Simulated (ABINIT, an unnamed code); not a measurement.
# TiO2 (Anatase): one start, several treatments of the self-energy

Aim: compare treatments of exchange, screening and correlation for the gap of TiO2 (Anatase).

Main program and level: ABINIT 10.8.3; PBE and many-body steps on it, plane waves.

**What was measured.**

- Gap 3.19 eV: indirect optical gap from Tauc plot; UV-vis diffuse reflectance, Kubelka-Munk and Tauc analysis; powder (commercial anatase powder, 97.5 wt% anatase with 2.5 wt% rutile, before torsion processing) (“Impact of high-pressure columbite phase of titanium dioxide (TiO2) on catalytic photoconversion of plastic waste and Simultaneous hydrogen (H2) production”, 2024, arxiv:2412.00500).

- Gap 3.4 ± 0.1 eV: optical gap from Tauc plot; same value reported for all heat treatments; UV-Vis transmittance and reflectance, Tauc plot; film (30 nm polycrystalline film on fused silica, ALD at 150 C, crystallised by air anneal at 300-500 C) (“Optimization of Photogenerated Charge Carrier Lifetimes in ALD Grown TiO2 for Photonic Applications”, 2020, pmc:7466613).

- Gap 3.18 ± 0.03 eV: direct optical gap from Kubelka-Munk plot; UV-Vis diffuse reflectance; 300 K; powder (“Effect of Ethylene Glycol: Citric Acid Molar Ratio and pH on the Morphology, Vibrational, Optical and Electronic Properties of TiO2 and CuO Powders Synthesized by Pechini Method”, 2022, pmc:9369947).

- Gap 3.17 eV: gap from valence band edge and flat band potential; valence-band XPS and Mott-Schottky plots; film (“Enhancement of Titania Photoanode Performance by Sandwiching Copper between Two Titania Layers”, 2020, pmc:7579609).

- Gap 3.98 eV: direct quasiparticle gap around Gamma; experiment quoted from earlier work; bulk crystal (anatase, value from earlier experiment) (quoted in “Giant exciton Mott density in anatase TiO2”, 2020, arxiv:2007.10051).

This is a selection; 13 further reports are not listed.

This is a report of a sequence of runs, with most program output left out.

**1. The starting structure**

It takes space group I4_1/amd (No. 141, tetragonal). Conventional cell: a = 3.784 Å, b = 3.784 Å, c = 9.515 Å, α = 90.00°, β = 90.00°, γ = 90.00°. Nearest to Ti lie 6 O at 1.93 to 1.98 Å. Nearest to O lie 3 Ti at 1.93 to 1.98 Å. Farther neighbours and most contacts between anions are not listed.

Structure file:

```cif
data_structure
_symmetry_space_group_name_H-M 'P 1'
_symmetry_Int_Tables_number 1
_cell_length_a 5.4582
_cell_length_b 5.4582
_cell_length_c 5.4582
_cell_angle_alpha 139.435
_cell_angle_beta 139.435
_cell_angle_gamma 58.713
_cell_volume 68.13
loop_
_atom_site_label
_atom_site_type_symbol
_atom_site_fract_x
_atom_site_fract_y
_atom_site_fract_z
_atom_site_occupancy
Ti1 Ti 0.00000 0.00000 0.00000 1
Ti2 Ti 0.75000 0.25000 0.50000 1
O3 O 0.20810 0.20810 0.00000 1
O4 O 0.95810 0.45810 0.50000 1
O5 O 0.54190 0.04190 0.50000 1
O6 O 0.79190 0.79190 0.00000 1
```

The cell and positions come from the Crystallography Open Database and are kept as given unless a step says otherwise.

**2. Empty states on the mesh, 4×4×4 mesh, 249 bands**

This step: ABINIT 10.8.3; DFT, PBE, plane waves, norm-conserving pseudopotentials.

The sums over transitions need many empty states on a uniform mesh; this step solves for them.

File run.abi:

```
acell 3*1.0 Angstrom
rprim 
  -1.892100000000 1.892100000000 4.757300000000
  1.892100000000 -1.892100000000 4.757300000000
  1.892100000000 1.892100000000 -4.757300000000
ntypat 2
znucl 22 8
natom 6
typat 1 1 2 2 2 2
xred 
  0.000000000000 0.000000000000 0.000000000000
  0.750000000000 0.250000000000 0.500000000000
  0.208100000000 0.208100000000 0.000000000000
  0.958100000000 0.458100000000 0.500000000000
  0.541900000000 0.041900000000 0.500000000000
  0.791900000000 0.791900000000 0.000000000000
pp_dirpath "pseudos"
pseudos "Ti.upf, O.upf"
ecut 38
ngkpt 4 4 4
nshiftk 1
shiftk 0 0 0
kptopt 1
chksymbreak 0
iscf -2
irdden 1
istwfk *1
nband 249
nbdbuf 22
tolwfr 1e-09
nstep 60
prtvol 0
indata_prefix "in"
outdata_prefix "out"
tmpdata_prefix "tmp"
```

Command:

```console
$ OMP_NUM_THREADS=1 mpirun -n 4 abinit run.abi > log
```

Wall time 5.2 min (4 MPI ranks of Arm Neoverse V1, shared host); peak memory 0.63 GiB.

This step gave:

- gap: 2.189 eV
- k of the valence top: 0.5, 0.5, 0
- k of the conduction bottom: 0, 0, 0
- least direct gap: 2.492 eV
- k points computed: 13
- lowest point of the top converged band, above the valence top: 109.4788 eV

On this mesh the gap is 2.189 eV.

The density comes from a self-consistent run that is not shown.

**3. Screening, 4×4×4 mesh, 106 bands, screening to 141.5 eV**

The RPA dielectric matrix is built and inverted for each q.

This step: RPA screening on PBE, plane waves, norm-conserving pseudopotentials.

run.abi, as its differences from that of step 2:

```diff
@@ -24,10 +24,11 @@
 chksymbreak 0
-iscf -2
-irdden 1
 istwfk *1
-nband 249
-nbdbuf 22
-tolwfr 1e-09
-nstep 60
-prtvol 0
+occopt 1
+irdwfk 1
+optdriver 3
+nband 106
+ecuteps 5.2
+inclvkb 2
+awtr 1
+symchi 1
 indata_prefix "in"
```

Wall time 24 min (4 MPI ranks); peak memory 14 GiB.

This step gave:

```yaml
eps_infinity_with_local_fields_on_this_mesh_along_the_program_s_q_direction: 6.665
the_same_without_local_fields: 7.037
plasma_frequency: 31.17 eV
plane_waves_in_the_screening_matrix: 269
```

Local fields lower ε∞ by 5 %.

**4. G0W0, Godby-Needs plasmon pole**

The self-energy is evaluated for the states that the input lists, and the levels follow from it, in one-shot runs by the linearised quasiparticle equation.

This step: G0W0 on PBE, plane waves, norm-conserving pseudopotentials.

run.abi, as its differences from that of step 3:

```diff
@@ -27,8 +27,19 @@
 irdwfk 1
-optdriver 3
+optdriver 4
 nband 106
+gwcalctyp 0
+ecutsigx 38
+symsigma 1
+nkptgw 3
+kptgw 
+  0.5000000000 0.5000000000 0.0000000000
+  0.0000000000 0.0000000000 0.0000000000
+  -0.2500000000 -0.2500000000 0.2500000000
+bdgw 
+  23 26
+  23 26
+  23 26
 ecuteps 5.2
-inclvkb 2
-awtr 1
-symchi 1
+irdscr 1
+ppmodel 1
 indata_prefix "in"
```

It took 57 s on 4 MPI ranks; peak memory 9.2 GiB.

This step gave:

```yaml
g0w0_gap_on_the_points_computed: 3.714 eV
starting_gap_on_the_mesh: 2.189 eV
k_of_the_valence_top: 0.5, 0.5, 0
k_of_the_conduction_bottom: 0, 0, 0
z_at_the_valence_top: 0.763
z_at_the_conduction_bottom: 0.786
least_direct_g0w0_gap_on_the_computed_points: 4.057 eV
```

The gap on the mesh goes from 2.19 eV to 3.71 eV, a correction of +1.53 eV.

**5. G0W0, Hybertsen-Louie plasmon pole**

run.abi, as its differences from that of step 4:

```diff
@@ -43,3 +43,3 @@
 irdscr 1
-ppmodel 1
+ppmodel 2
 indata_prefix "in"
@@ -47 +47,2 @@
 tmpdata_prefix "tmp"
+gwmem 00
```

Run time: 62 s. Hardware: 4 MPI ranks; peak memory 1.1 GiB.

Numbers from this step:

```
G0W0 gap on the points computed              : 4.371 eV
starting gap on the mesh                     : 2.189 eV
k of the valence top                         : 0.5, 0.5, 0
k of the conduction bottom                   : 0, 0, 0
Z at the valence top                         : 0.836
Z at the conduction bottom                   : 0.855
least direct G0W0 gap on the computed points : 4.723 eV
```

Against G0W0 in ABINIT (4×4×4 mesh, 106 bands, screening to 141.5 eV, Godby-Needs plasmon pole), the gap moves by +0.657 eV.

**6. G0W0, Engel-Farid plasmon pole**

run.abi, as its differences from that of step 5:

```diff
@@ -43,3 +43,3 @@
 irdscr 1
-ppmodel 2
+ppmodel 4
 indata_prefix "in"
```

Run time: 54 s. Hardware: 4 MPI ranks; peak memory 1.1 GiB; 3.6 min of CPU time.

Numbers from this step:

* G0W0 gap on the points computed: 3.824 eV
* starting gap on the mesh: 2.189 eV
* k of the valence top: 0.5, 0.5, 0
* k of the conduction bottom: 0, 0, 0
* least direct G0W0 gap on the computed points: 4.173 eV

Against G0W0 in ABINIT (4×4×4 mesh, 106 bands, screening to 141.5 eV, Godby-Needs plasmon pole), the gap moves by +0.110 eV.

**7. One-shot Hartree-Fock**

This step: one-shot Hartree-Fock on PBE, plane waves, norm-conserving pseudopotentials.

run.abi, as its differences from that of step 6:

```diff
@@ -28,4 +28,4 @@
 optdriver 4
-nband 106
-gwcalctyp 0
+nband 28
+gwcalctyp 5
 ecutsigx 38
@@ -41,5 +41,4 @@
   23 26
-ecuteps 5.2
-irdscr 1
-ppmodel 4
+ixc_sigma 40
+fftgw 31
 indata_prefix "in"
```

The job ended after 12 s (4 MPI ranks; peak memory 0.96 GiB; 46 s of CPU time).

This step gave:

- quasiparticle gap on the points computed: 14.44 eV
- starting gap on the mesh: 2.189 eV
- k of the valence top: 0.5, 0.5, 0
- k of the conduction bottom: 0, 0, 0
- least direct quasiparticle gap on the computed points: 14.81 eV

Against G0W0 in ABINIT (4×4×4 mesh, 106 bands, screening to 141.5 eV, Godby-Needs plasmon pole), the gap moves by +10.727 eV.

**8. The runs together**

Times are wall times on 4 MPI ranks of Arm Neoverse V1, shared host, good to a factor of about two. A run's time includes the screening step that it read.

| run | mesh | bands | screening cutoff (eV) | DFT gap (eV) | gap on the mesh (eV) | direct (eV) | ε∞ used | time |
| --- | --- | --- | --- | --- | --- | --- | --- | --- |
| G0W0, Godby-Needs plasmon pole | 4×4×4 | 106 | 141.5 | 2.189 | 3.714 | 4.057 | 6.67 | 25 min |
| G0W0, Hybertsen-Louie plasmon pole | 4×4×4 | 106 | 141.5 | 2.189 | 4.371 | 4.723 | 6.67 | 25 min |
| G0W0, Engel-Farid plasmon pole | 4×4×4 | 106 | 141.5 | 2.189 | 3.824 | 4.173 | 6.67 | 25 min |
| one-shot Hartree-Fock | 4×4×4 | - | - | 2.189 | 14.441 | 14.812 | - | 12 s |

**9. Outcome**

```
G0W0, Godby-Needs plasmon pole     : 3.714 eV
G0W0, Hybertsen-Louie plasmon pole : 4.371 eV
G0W0, Engel-Farid plasmon pole     : 3.824 eV
one-shot Hartree-Fock              : 14.441 eV
known limits                       : not at the basis limit
```

G0W0, Hybertsen-Louie plasmon pole: +0.657 eV against G0W0, Godby-Needs plasmon pole. G0W0, Engel-Farid plasmon pole: +0.110 eV against G0W0, Godby-Needs plasmon pole. One-shot Hartree-Fock: +10.727 eV against G0W0, Godby-Needs plasmon pole. Bare exchange alone opens the gap to 14.44 eV; against G0W0, correlation takes back 10.73 eV. Against experiment, by G0W0, Godby-Needs plasmon pole: the gap of 3.71 eV lies +0.52 eV from the measured 3.19 eV (indirect, 2024); the gap of 3.71 eV lies +0.31 eV from the measured 3.4 ± 0.1 eV (optical, 2020); the direct gap of 4.06 eV lies +0.88 eV from the measured 3.18 ± 0.03 eV (direct, 300 K, 2022); the gap of 3.71 eV lies +0.54 eV from the measured 3.17 eV (kind not stated, 2020); the direct gap of 4.06 eV lies +0.08 eV from the measured 3.98 eV (electronic, quoted 2020). An exciton line or allowed optical edge lies below the quasiparticle gap by the binding energy; a forbidden edge can push the onset above it. These are gaps on the mesh, at modest bands and cutoff. The calculation has static nuclei and no excitons; a measured gap holds zero-point and thermal motion, which mostly lowers it. Bands and cutoff are finite, so the gap is not at the basis limit. The miss can reach some tenths of an eV and take either sign; the mesh is an error of its own. In the G0W0 runs levels were corrected at 3 k points alone, so a gap called «on the mesh» is the least over those, and an edge elsewhere would be missed.

[Paths, hosts, dates, memory and timing lines, banners, echoed tables and standing remarks are left out of the program output.]

[Logs are printed without paths, hosts, clocks, repeated set-up lines and the standing remarks that a program may print on its own settings, such as how far it seeks lower states.]

[Runs of the session that timed out or met a known fault of the program may be left out.]

[Hosts, paths, dates, database ids (printed as entryN), source tags and the programs' standing remarks are cut or masked in the printed files.]

[G0W0 gaps are taken among the corrected bands and points alone; a level outside them can change the order at an edge.]

[Where the unnamed code stands beside ABINIT at settings called matched, ABINIT's density can come from a denser mesh and the files from another edition; pairs whose starting gaps differed by over 0.03 eV were left out, so agreement reads better than it is.]
